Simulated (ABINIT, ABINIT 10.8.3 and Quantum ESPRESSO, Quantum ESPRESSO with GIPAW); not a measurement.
**LiBr in space group Fm-3m: GIPAW and the converse approach side by side**

Wanted: shieldings of LiBr in space group Fm-3m from two unrelated programs, to see how far they agree.

Calculated with ABINIT 10.8.3 and Quantum ESPRESSO with GIPAW; DFT, plane-wave PAW; levels as the steps name them.

## (1) Starting point

It takes space group Fm-3m (No. 225, cubic). The conventional cell has a = 5.501 Å, b = 5.501 Å, c = 5.501 Å, α = 90.00°, β = 90.00°, γ = 90.00°. Nearest to Br lie 6 Li at 2.75 Å. Nearest to Li lie 6 Br at 2.75 Å. Farther neighbours and most contacts between anions are not listed.

## (2) GIPAW: ground state

GIPAW goes first: it uses the crystal's symmetry and gives all sites in one run, so it is the cheaper road.

A patched development version of Quantum ESPRESSO; PAW files made with ld1.x from the pslibrary 1.0.0 recipes.

Contents of scf.in:

```
&control
  calculation = 'scf'
  prefix = 'x'
  outdir = './tmp/'
  pseudo_dir = './'
/
&system
  ibrav = 0
  nat = 2
  ntyp = 2
  ecutwfc = 65
  ecutrho = 390
  nbnd = 12
/
&electrons
  conv_thr = 1.0d-10
  mixing_beta = 0.7
  electron_maxstep = 100
/
ATOMIC_SPECIES
  Br 79.904 Br.pbe-dn-kjpaw_psl.1.0.0-gipaw.UPF
  Li 6.940 Li.pbe-sl-kjpaw_psl.1.0.0-gipaw.UPF
CELL_PARAMETERS angstrom
  0.00000000 2.75065000 2.75065000
  2.75065000 0.00000000 2.75065000
  2.75065000 2.75065000 0.00000000
ATOMIC_POSITIONS crystal
  Br 0.50000000 0.50000000 0.50000000
  Li 0.00000000 0.00000000 0.00000000
K_POINTS automatic
  8 8 8 0 0 0
```

Command:

```console
$ mpirun -np 4 pw.x -nk 4 -in scf.in > scf.out
```

Numbers of over 12 decimals in the logs are rounded to 6 here.

Log:

```text
[...]
as large as its charge; the limit is 4.5
     Functions over the limit replaced by smooth ones with the moment of the charge, as mend_augmentation asks: 1
     This moves results (see INPUT_PW). Waves and levels in the save fit builds from 8.0dev_s219 on
     using ibrav=0 with symmetry is DISCOURAGED, use correct ibrav instead

     bravais-lattice index     =            0
     lattice parameter (alat)  =       7.3510  a.u.
     unit-cell volume          =     280.8876 (a.u.)^3
     number of atoms/cell      =            2
     number of atomic types    =            2
     number of electrons       =        20.00
     number of Kohn-Sham states=           12
     kinetic-energy cutoff     =      65.0000  Ry
     charge density cutoff     =     390.0000  Ry
     scf convergence threshold =      1.0E-10
     mixing beta               =       0.7000
     number of iterations used =            8  plain     mixing
     Exchange-correlation= SLA-PW-PBX-PBC
                           (   1   4   3   4   0   0   0)
[...]
Br               17.00    79.90400     Br( 1.00)
     Li                3.00     6.94000     Li( 1.00)

     48 Sym. Ops., with inversion, found
[...]
number of k points=    29
[...]
Dense  grid:    36613 G-vectors     FFT dimensions: (  48,  48,  48)

     Smooth grid:    19795 G-vectors     FFT dimensions: (  40,  40,  40)

     Initial potential from superposition of free atoms

     starting charge      19.9954, renormalised to      20.0000
     Starting wfcs are   14 randomized atomic wfcs

     Self-consistent Calculation

     iteration #  1     ecut=    65.00 Ry     beta= 0.70
     Davidson diagonalization with overlap
     ethr =  1.00E-02,  avg # of iterations =  3.9

     Threshold (ethr) on eigenvalues was too large:
     Diagonalizing with lowered threshold

     Davidson diagonalization with overlap
     ethr =  7.42E-05,  avg # of iterations =  5.1

     total energy              =    -466.14769416 Ry
     estimated scf accuracy    <       0.01231191 Ry

     iteration #  2     ecut=    65.00 Ry     beta= 0.70
     Davidson diagonalization with overlap
     ethr =  6.16E-05,  avg # of iterations =  2.2

     total energy              =    -466.15028688 Ry
     estimated scf accuracy    <       0.00130825 Ry

     iteration #  3     ecut=    65.00 Ry     beta= 0.70
[...]
total energy              =    -466.15069021 Ry
     estimated scf accuracy    <       0.00007474 Ry

[...]
total energy              =    -466.15070952 Ry
[...]
total energy              =    -466.15071058 Ry
[...]
total energy              =    -466.15071063 Ry
[...]
iteration #  7     ecut=    65.00 Ry     beta= 0.70
     Davidson diagonalization with overlap
     ethr =  1.79E-11,  avg # of iterations =  3.0

     total energy              =    -466.15071063 Ry
     estimated scf accuracy    <          2.3E-10 Ry

     iteration #  8     ecut=    65.00 Ry     beta= 0.70
     Davidson diagonalization with overlap
     ethr =  1.16E-12,  avg # of iterations =  3.8

     The highest empty levels of an scf can be off by 1 eV or more

     End of self-consistent calculation
     [one-electron energies left out]

     highest occupied, lowest unoccupied level (ev):     2.9290    7.8657

!    total energy              =    -466.15071063 Ry
     total all-electron energy =     -5228.210641 Ry
     estimated scf accuracy    <          3.2E-11 Ry

     The total energy is the sum of the following terms:
     one-electron contribution =    -279.97386922 Ry
     hartree contribution      =     133.82895735 Ry
     xc contribution           =     -34.22430968 Ry
     ewald contribution        =    -142.11703649 Ry
     one-center paw contrib.   =    -143.66445258 Ry

     convergence has been achieved in   8 iterations
[...]
JOB DONE.
```

The job ended after 7.4 s (4 MPI ranks of Arm Neoverse V1, shared host; peak memory 0.43 GiB).

## (3) GIPAW: response

Contents of nmr.in:

```
&inputgipaw
  job = 'nmr'
  prefix = 'x'
  tmp_dir = './tmp/'
  restart_mode = 'from_scratch'
  verbosity = 'low'
  q_gipaw = 0.01
  spline_ps = .true.
  conv_threshold = 1.0d-14
  use_nmr_macroscopic_shape = .false.
  pawproj(1) = .true.
  pawproj(2) = .true.
/
```

Command:

```console
$ mpirun -np 4 gipaw.x -in nmr.in > nmr.out
```

Log:

```text
[banner, memory and clock lines left out]
[a note of our patched build left out]

     Parallelizing q-star over 1 images

     IMPORTANT: XC functional enforced from input :
     Exchange-correlation= PBE
                           (   1   4   3   4   0   0   0)
     Any further DFT definition will be discarded
     Please, verify this is what you really want

     In Br.pbe-dn-kjpaw_psl.1.0.0-gipaw.UPF the largest augmentation function (projectors 1 and 2, L = 0) is 11.1 times
     as large as its charge; the limit is 4.5
     Functions over the limit replaced by smooth ones with the moment of the charge, as in the saved run: 1

[...]
alpha_pv=    117.6230 eV

     spline_ps is .false., expect some extrapolation errors

     q-space interpolation up to    78.00 Rydberg

     GIPAW job: nmr
     NMR macroscopic correction: no
[...]
Computing the magnetic susceptibility     isolve=0    ethr=  0.1000E-13
     Starting from scratch
     k-point #    1 of    29      pool #  1    cpu time:       0.7
[...]
ATTENTION: ik=   6  ibnd= 12  eigenvalues differ too much!
        12.7500     12.4773
     ATTENTION: ik=   6  ibnd= 12  eigenvalues differ too much!
        12.7500     12.3845
     ATTENTION: ik=   6  ibnd= 12  eigenvalues differ too much!
        12.7500     12.4750
     ATTENTION: ik=   6  ibnd= 12  eigenvalues differ too much!
        12.7500     12.4750
     ATTENTION: ik=   6  ibnd= 12  eigenvalues differ too much!
        12.7500     12.4750
     ATTENTION: ik=   6  ibnd= 12  eigenvalues differ too much!
        12.7500     12.4750
[...]
ATTENTION: ik=  12  ibnd= 12  eigenvalues differ too much!
        12.5142     12.1444
     ATTENTION: ik=  12  ibnd= 12  eigenvalues differ too much!
        12.5142     12.1477
     ATTENTION: ik=  12  ibnd= 12  eigenvalues differ too much!
        12.5142     12.1477
     ATTENTION: ik=  12  ibnd= 12  eigenvalues differ too much!
        12.5142     12.1773
     ATTENTION: ik=  12  ibnd= 12  eigenvalues differ too much!
        12.5142     12.1105
     ATTENTION: ik=  12  ibnd= 12  eigenvalues differ too much!
        12.5142     12.1105
     ATTENTION: ik=  12  ibnd= 12  eigenvalues differ too much!
        12.5142     12.1773
[...]
End of magnetic susceptibility calculation

     f-sum rule (1st term):
           -11.2195          0.0000          0.0000
             0.0000        -11.2195          0.0000
             0.0000          0.0000        -11.2195

     f-sum rule (2nd term):
            -0.0314         -0.0000         -0.0000
            -0.0000         -0.0314         -0.0000
            -0.0000         -0.0000         -0.0314

     f-sum rule (should be   -11.2503):
           -11.2509          0.0000          0.0000
             0.0000        -11.2509          0.0000
             0.0000          0.0000        -11.2509

[... susceptibilities left out ...]
     Contributions to the NMR chemical shifts: -------------------------------

     Macroscopic shape contribution in ppm:                    0.00
             0.0000          0.0000          0.0000
             0.0000          0.0000          0.0000
             0.0000          0.0000          0.0000

     Core contribution in ppm:

     Atom  1  Br  pos: (  0.707107  0.707107  0.707107)  core sigma:        2721.38
     Atom  2  Li  pos: (  0.000000  0.000000  0.000000)  core sigma:           0.00

     Bare contribution in ppm:

     Atom  1  Br  pos: (  0.707107  0.707107  0.707107)  bare sigma:         101.08
[...]
Atom  2  Li  pos: (  0.000000  0.000000  0.000000)  bare sigma:          10.01
[...]
Diamagnetic contribution in ppm:

     Atom  1  Br  pos: (  0.707107  0.707107  0.707107)  dia sigma:         341.09
[...]
Atom  2  Li  pos: (  0.000000  0.000000  0.000000)  dia sigma:          71.58
[...]
Paramagnetic contribution in ppm:

     Atom  1  Br  pos: (  0.707107  0.707107  0.707107)  para sigma:         -42.52
[...]
Atom  2  Li  pos: (  0.000000  0.000000  0.000000)  para sigma:          -1.44
[...]
Paramagnetic US occ-occ contribution in ppm:

     Atom  1  Br  pos: (  0.707107  0.707107  0.707107)  para_oo sigma:          -1.77
[...]
Atom  2  Li  pos: (  0.000000  0.000000  0.000000)  para_oo sigma:          -0.00
[...]
Paramagnetic US L_R Q_R contribution in ppm:

     Atom  1  Br  pos: (  0.707107  0.707107  0.707107)  para_lq sigma:        -544.67
[...]
Atom  2  Li  pos: (  0.000000  0.000000  0.000000)  para_lq sigma:          -0.08
[...]
Total NMR chemical shifts in ppm: ---------------------------------------
     (adopting the Simpson convention for anisotropy and asymmetry)-----------

     Atom  1  Br  pos: (  0.707107  0.707107  0.707107)  Total sigma:        2574.59
[...]
Br      1    anisotropy:      0.00    eta:    0.0000
[...]
Atom  2  Li  pos: (  0.000000  0.000000  0.000000)  Total sigma:          80.06
[...]
Li      2    anisotropy:     -0.00    eta:    0.0000
[...]
```

Run time: 2 min. Hardware: 4 MPI ranks; peak memory 0.3 GiB.

(Continued in part 2 of 2.)

[Banner, clock, file and dataset-listing lines were taken out of the logs.]

[Logs are printed without paths, hosts, clocks, repeated set-up lines and the standing remarks that a program may print on its own settings, such as how far it seeks lower states.]

[Hosts, paths, dates, database ids (printed as entryN), source tags and the programs' standing remarks are cut or masked in the printed files.]

[This study's Quantum ESPRESSO runs used a patched development version (8.0dev).]
